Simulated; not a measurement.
Records of electronic-structure calculations.

**From HSE06 to G0W0: LaTaN2O (C2/m)**

Symmetry: C2/m, No. 12, monoclinic system. The conventional cell has a = 7.967 Å, b = 8.071 Å, c = 5.735 Å, α = 90.00°, β = 133.64°, γ = 90.00°. Nearest to La lie 7 N at 2.47 to 3.17 Å and 4 O at 2.60 to 3.24 Å. Ta has 2 O at 2.05 Å and 4 N at 2.08 Å nearest. N has 2 Ta at 2.08 Å and 4 La at 2.71 to 2.97 Å nearest. Nearest to N lie 2 Ta at 2.08 Å and 3 La at 2.47 to 3.17 Å. O has 2 Ta at 2.05 Å and 4 La at 2.60 to 3.24 Å nearest. Farther neighbours and most contacts between anions are not listed.

```xyz
10
Lattice="3.9835 -4.0354 0.0000 3.9835 4.0354 0.0000 -3.9577 0.0000 4.1501" Properties=species:S:1:pos:R:3 pbc="T T T"
La   -0.0179    0.0000    2.1037
La    4.0271    0.0000    2.0464
Ta    1.9917    2.0177    0.0000
Ta    1.9917   -2.0177    0.0000
N     2.0046    2.1694    2.0750
N     2.4690    0.0000    0.1306
N     2.0046   -2.1694    2.0750
N     1.5402    0.0000    4.0194
O     3.9835   -2.5092    0.0000
O     3.9835    2.5092    0.0000
```

```
method                                               : G0W0 on HSE06, plane waves, PAW (and 1 further level or step)
program                                              : unnamed code
settings of one run                                  : cutoff 420 eV, 4×4×4 k-mesh, default PAW, empty bands 731, screening cutoff 180 eV, screening contour deformation, QP bands (v3, c3)
cost                                                 : 2 runs, 4.8 min in all on 1 × NVIDIA H100 80GB HBM3 (shared by 6 runs) with 3 threads of AMD EPYC 7R13 (Zen 3), shared host (the runs of this entry)
notes                                                : In doubt: masses and optical values from hybrid runs of this build are listed as unsure (in some of the runs), which bears on the screening that GW takes from such a start. The cell and positions are those that the Materials Project relaxed with its own functionals (PBE, PBE+U or r2SCAN), kept fixed. Limits: f levels unsure; no spin-orbit coupling. The differences hold parts that these runs do not separate: finite bands, cutoffs and mesh, points of the zone that were not corrected, the start of G0W0, spin-orbit coupling missing from it, static nuclei, no electron-hole attraction, a cell that is not a measured one, and what each experiment reads as the gap. How much each gives is not known from the steps shown.
HSE06 gap over mesh and listed points                : 1.644 eV, from k = (-0.500, -0.500, 0.500) to k = (-0.500, 0.500, 0.000)
G0W0@HSE06 gap over 18 of 24 irreducible mesh points : 1.642 eV, from k = (-0.500, -0.500, -0.500) to k = Γ
GW settings                                          : 4×4×4 mesh, 731 empty bands, screening to 180 eV
known limits                                         : finite bands, screening cutoff and k mesh; no spin-orbit coupling in G0W0
```

Over 18 of 24 irreducible mesh points the G0W0 gap is 1.642 eV, from k = (-0.500, -0.500, -0.500) to k = Γ. The HSE06 gap of this run on the mesh is 1.644 eV. Other states bound it: the two that bound the G0W0 gap lie 1.663 eV apart in HSE06, so state for state the correction is 1.642 − 1.663 = −0.021 eV, while gap against gap it is 1.642 − 1.644 = −0.002 eV. The valence state moves by 13.203 − 13.084 = +0.119 eV and the conduction state by 14.845 − 14.747 = +0.098 eV, on the run's own scale; how far single levels stand from their limit in bands is not shown.

[Paths, hosts, dates, memory and timing lines, banners, echoed tables and standing remarks are left out of the program output.]

[Logs are printed without paths, hosts, clocks, repeated set-up lines and the standing remarks that a program may print on its own settings, such as how far it seeks lower states.]

[Runs of the session that timed out or met a known fault of the program may be left out.]

[Cells called generated may have been cut or substituted from an entry of the Crystallography Open Database or the Materials Project.]

[Hosts, paths, dates, database ids (printed as entryN), source tags and the programs' standing remarks are cut or masked in the printed files.]
